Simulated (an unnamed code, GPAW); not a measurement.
# Energy-loss spectra of SnBr2 (model structure) at finite momentum

What would EELS show for SnBr2 (model structure) at finite q? The cell was made here by substitution or stacking, whether or not such a phase is known. The cell is first relaxed with the unnamed code.

Main program and level: GPAW 26.7.0; DFT, LDA, plane-wave PAW (GPAW data sets), scalar-relativistic, RPA, finite momentum transfer.

Most raw output is cut from this account.

### 1. The starting structure

The cell holds 3 atoms: 1 Sn and 2 Br. Cell: a = 3.458 Å, b = 3.458 Å, c = 29.985 Å, α = 90.0°, β = 90.0°, γ = 120.0°. All Ti replaced by Sn in a single layer of TiBr2. Vacuum lies along c. The height across the vacuum is the one that the program set for its solve, not the one typed.

### 2. Relaxation

Spectra hang on bond lengths, so the cell is first brought to its minimum.

This step: DFT, LDA, plane-wave PAW, default files, scalar-relativistic, relaxation (unnamed code).

The input, input.yaml:

```yaml
crystal:
  lattice:
    - [3.4575297512, 2.9e-09, 0.0]
    - [-1.7287648781, 2.9943085975, 0.0]
    - [0.0, 0.0, 19.246]
  atoms:
    - { symbol: Sn, position: [0.3333333333, 0.6666666667, 0.5] }
    - { symbol: Br, position: [0.0, 0.0, 0.58034465] }
    - { symbol: Br, position: [0.6666666667, 0.3333333333, 0.41965535] }
  periodic: [true, true, false]
kpoints:
  mp_grid: { grid: [7, 7, 1] }
scf:
  occupations: { method: fermi_dirac, width: 0.05 }
hamiltonian:
  xc: lda
output:
  forces: true
  stress: true
relax:
  f_tol: 0.02
  max_steps: 50
  cell: {}
```

The run is started by

```
$ dft run input.yaml --threads 1 --pin off --max-ram 4096MiB --backend cpu --events-out ev --progress --plain --runs-dir out
```

Run time: 34 s. Hardware: 1 thread of Arm Neoverse V1, shared host; peak memory 0.52 GiB.

With the open boundary the program solves in a cell lengthened to 30.0 Å along the normal; volumes below are of that cell.

Relaxation path:

| step | energy less that of the first step (eV) | largest force component (eV/Å) | volume (Å³) |
| --- | --- | --- | --- |
| 1 | 0.0000 | 5.4557 | 310.43 |
| 2 | -2.0354 | 2.7930 | 320.29 |
| 3 | -3.1037 | 0.7618 | 348.94 |
| 4 | -3.4053 | 0.1889 | 381.77 |
| 5 | -3.5283 | 0.0496 | 416.14 |
| 6 | -3.5466 | 0.0711 | 436.82 |
| 7 | -3.5474 | 0.0343 | 437.25 |
| 8 | -3.5477 | 0.0016 | 437.35 |
| 9* | -3.5864 | 0.0050 | 437.35 |
| 10 | -3.5968 | 0.0032 | 450.95 |
| 11 | -3.5984 | 0.0049 | 458.26 |
| 12* | -3.5991 | 0.0051 | 458.26 |

Relaxation steps marked * repeat the geometry before them on a plane-wave basis chosen anew for their cell, so energy and pressure can jump there.

Forces are held to the 12 operations that the run works with; a distortion that breaks them can't arise in this run.

| cell as run | before | after | change |
| --- | --- | --- | --- |
| a (Å) | 3.458 | 4.201 | +21.5 % |
| b (Å) | 3.458 | 4.201 | +21.5 % |

The atoms that moved most (Å, along periodic axes as changes of fractional coordinates times the final cell, across vacuum about the mean position):

| atom | dx | dy | dz | length |
| --- | --- | --- | --- | --- |
| Br2 | 0.000 | 0.000 | 0.124 | 0.124 |
| Br3 | 0.000 | 0.000 | -0.124 | 0.124 |

The relaxed structure:

```xyz
3
Lattice="4.2008 0.0000 0.0000 -2.1004 3.6380 0.0000 0.0000 0.0000 29.9853" Properties=species:S:1:pos:R:3
Sn    0.0000    2.4253    9.6230
Br    0.0000    0.0000   11.2937
Br    2.1004    1.2127    7.9523
```

The relaxation ends with a largest force component of 0.0051 eV/Å.

### 3. Ground state

First the ground state: is it a metal or has it a gap?

This step: DFT, LDA, plane-wave PAW (GPAW data sets), scalar-relativistic, ground state (GPAW 26.7.0).

The cell differs from the one that the last finished run ended in (c 29.985 → 19.246 Å).

The input, gs.py:

```python
from ase import Atoms
from ase.dft.bandgap import bandgap
from gpaw import GPAW, PW, FermiDirac

atoms = Atoms(['Sn', 'Br', 'Br'],
              cell=[[4.200828252686, 0.000000003511, 0.000000000000],
                    [-2.100414129384, 3.638023982006, 0.000000000000],
                    [0.000000000000, 0.000000000000, 19.246000000000]],
              scaled_positions=[[0.333333333333, 0.666666666667, 0.500000000000],
                                [1.000000000000, 1.000000000000, 0.586807389200],
                                [0.666666666667, 0.333333333333, 0.413192610800]],
              pbc=[True, True, False])
atoms.calc = GPAW(mode=PW(450), xc='LDA', kpts={'size': (6, 6, 1), 'gamma': True},
                  occupations=FermiDirac(0.05), maxiter=150, txt='gs.txt')
print('energy (eV)', atoms.get_potential_energy())
print('Fermi level (eV)', atoms.calc.get_fermi_level())
print('valence electrons', atoms.calc.get_number_of_electrons())
print('gap (eV)', bandgap(atoms.calc, output=None)[0])
print('direct gap (eV)', bandgap(atoms.calc, direct=True, output=None)[0])
atoms.calc.write('gs.gpw')
```

The run is started by

```
$ OMP_NUM_THREADS=1 python gs.py
```

Read-outs, printed or worked out from the files:

```
energy                 : -10.91 eV
Fermi energy           : -2.619 eV
gap on the k-mesh      : 2.016 eV
direct gap on the mesh : 2.526 eV
electrons              : 28
```

There is a gap, 2.02 eV on this mesh (points off the mesh can give less).

### 4. Bands for the response

At the fixed density, many empty bands are solved on the mesh of the response, since the spectrum sums over them.

This step: DFT, LDA, plane-wave PAW (GPAW data sets), scalar-relativistic, bands at fixed density (GPAW 26.7.0).

The input, nscf.py:

```python
from ase.dft.bandgap import bandgap
from gpaw import GPAW, FermiDirac

calc = GPAW('gs.gpw').fixed_density(kpts={'size': (18, 18, 1), 'gamma': True}, nbands=64, convergence={'bands': 58},
                                    occupations=FermiDirac(0.001), txt='nscf.txt')
print('gap (eV)', bandgap(calc, output=None)[0])
print('direct gap (eV)', bandgap(calc, direct=True, output=None)[0])
print('top band over the Fermi level (eV)', min(calc.get_eigenvalues(kpt=k)[57] for k in range(len(calc.get_ibz_k_points()))) - calc.get_fermi_level())
calc.write('full.gpw', mode='all')
```

The run is started by

```
$ OMP_NUM_THREADS=1 python nscf.py
```

### 5. Loss at finite momentum

The inverse dielectric function at finite momentum is what electrons and inelastic X-rays measure.

This step: DFT, LDA, plane-wave PAW (GPAW data sets), scalar-relativistic, RPA, finite momentum transfer (GPAW 26.7.0).

The input, eels.py:

```python
import numpy as np
from gpaw.response.df import DielectricFunction

df = DielectricFunction('full.gpw', frequencies={'type': 'nonlinear', 'domega0': 0.03, 'omega2': 8},
                        ecut=50,
                        eta=0.1,
                        nbands=58,
                        truncation='2D',
                        txt='df.txt')
for i, q_c in enumerate([[0.1111111111, 0.0000000000, 0.0000000000], [0.2222222222, 0.0000000000, 0.0000000000], [0.5000000000, 0.0000000000, 0.0000000000]]):
    df.get_eels_spectrum(xc='RPA', q_c=np.array(q_c), filename=f'eels_{i}.csv')
```

The run is started by

```
$ OMP_NUM_THREADS=1 python eels.py
```

Numbers from this step:

```
centre of weight of the strongest loss peak in the window : 7.151 eV
```

The loss function −Im 1/ε(q,E) has structure finer than the step of the table below, so its rows give means over 0.5 eV, whole bins alone (the curve runs from 0 to 17.5 eV). Peaks (eV: height): q = 0.19 Å⁻¹ 7.21: 1.29, 10.81: 0.620, 11.94: 0.677; q = 0.38 Å⁻¹ 7.32: 0.769, 14.40: 0.524; q = 0.86 Å⁻¹ 5.08: 0.0971, 8.15: 0.275, 11.79: 0.203, 15.05: 0.248.

The momentum lies along (0.87, 0.50, 0.00); shown as far as the bands summed reach, 17 eV; for a sheet the height is as the program scales it. The loss function −Im 1/ε(q,E) by energy loss; means over each step:

| energy loss (eV) | q = 0.19 Å⁻¹ | q = 0.38 Å⁻¹ | q = 0.86 Å⁻¹ |
| --- | --- | --- | --- |
| 0.5 | 7.9e-4 | 4.3e-4 | 2.2e-4 |
| 1.0 | 0.00166 | 9.0e-4 | 4.6e-4 |
| 1.5 | 0.00273 | 0.00145 | 7.5e-4 |
| 2.0 | 0.00429 | 0.00232 | 0.00120 |
| 2.5 | 0.00855 | 0.00395 | 0.00306 |
| 3.0 | 0.0314 | 0.0121 | 0.00955 |
| 3.5 | 0.0432 | 0.0228 | 0.0143 |
| 4.0 | 0.0734 | 0.0333 | 0.0173 |
| 4.5 | 0.118 | 0.0594 | 0.0302 |
| 5.0 | 0.259 | 0.115 | 0.0727 |
| 5.5 | 0.403 | 0.160 | 0.0650 |
| 6.0 | 0.357 | 0.163 | 0.0617 |
| 6.5 | 0.466 | 0.180 | 0.0834 |
| 7.0 | 1.09 | 0.467 | 0.113 |
| 7.5 | 0.868 | 0.635 | 0.195 |
| 8.0 | 0.531 | 0.373 | 0.236 |
| 8.5 | 0.376 | 0.334 | 0.209 |
| 9.0 | 0.477 | 0.255 | 0.159 |
| 9.5 | 0.497 | 0.263 | 0.128 |
| 10.0 | 0.568 | 0.295 | 0.139 |
| 10.5 | 0.554 | 0.321 | 0.152 |
| 11.0 | 0.572 | 0.380 | 0.168 |
| 11.5 | 0.535 | 0.338 | 0.166 |
| 12.0 | 0.638 | 0.378 | 0.181 |
| 12.5 | 0.641 | 0.393 | 0.164 |
| 13.0 | 0.600 | 0.452 | 0.174 |
| 13.5 | 0.537 | 0.472 | 0.189 |
| 14.0 | 0.526 | 0.468 | 0.203 |
| 14.5 | 0.471 | 0.508 | 0.223 |
| 15.0 | 0.422 | 0.452 | 0.243 |
| 15.5 | 0.363 | 0.412 | 0.223 |
| 16.0 | 0.332 | 0.373 | 0.224 |
| 16.5 | 0.293 | 0.368 | 0.232 |
| 17.0 | 0.266 | 0.324 | 0.238 |

### 6. Outcome

| Item | Value |
| --- | --- |
| centre of weight of the strongest loss peak in the window (loss at finite momentum, q = 0.19 per Å) | 7.15 eV |

At q = 0.19 Å⁻¹ the loss function has distinct maxima near 7.2 eV, 10.8 eV, 11.9 eV and 12.8 eV. Heights and fine structure depend on the k-mesh and the broadening typed. The window ends at 17 eV, and stronger loss can lie above it. Excitons are missing, and the LDA gap sets the onset of loss too low as a rule.

[Machine, clock and banner lines and Python warnings are left out of the logs.]

[Logs are printed without paths, hosts, clocks, repeated set-up lines and the standing remarks that a program may print on its own settings, such as how far it seeks lower states.]

[Hosts, paths, dates, database ids (printed as entryN), source tags and the programs' standing remarks are cut or masked in the printed files.]
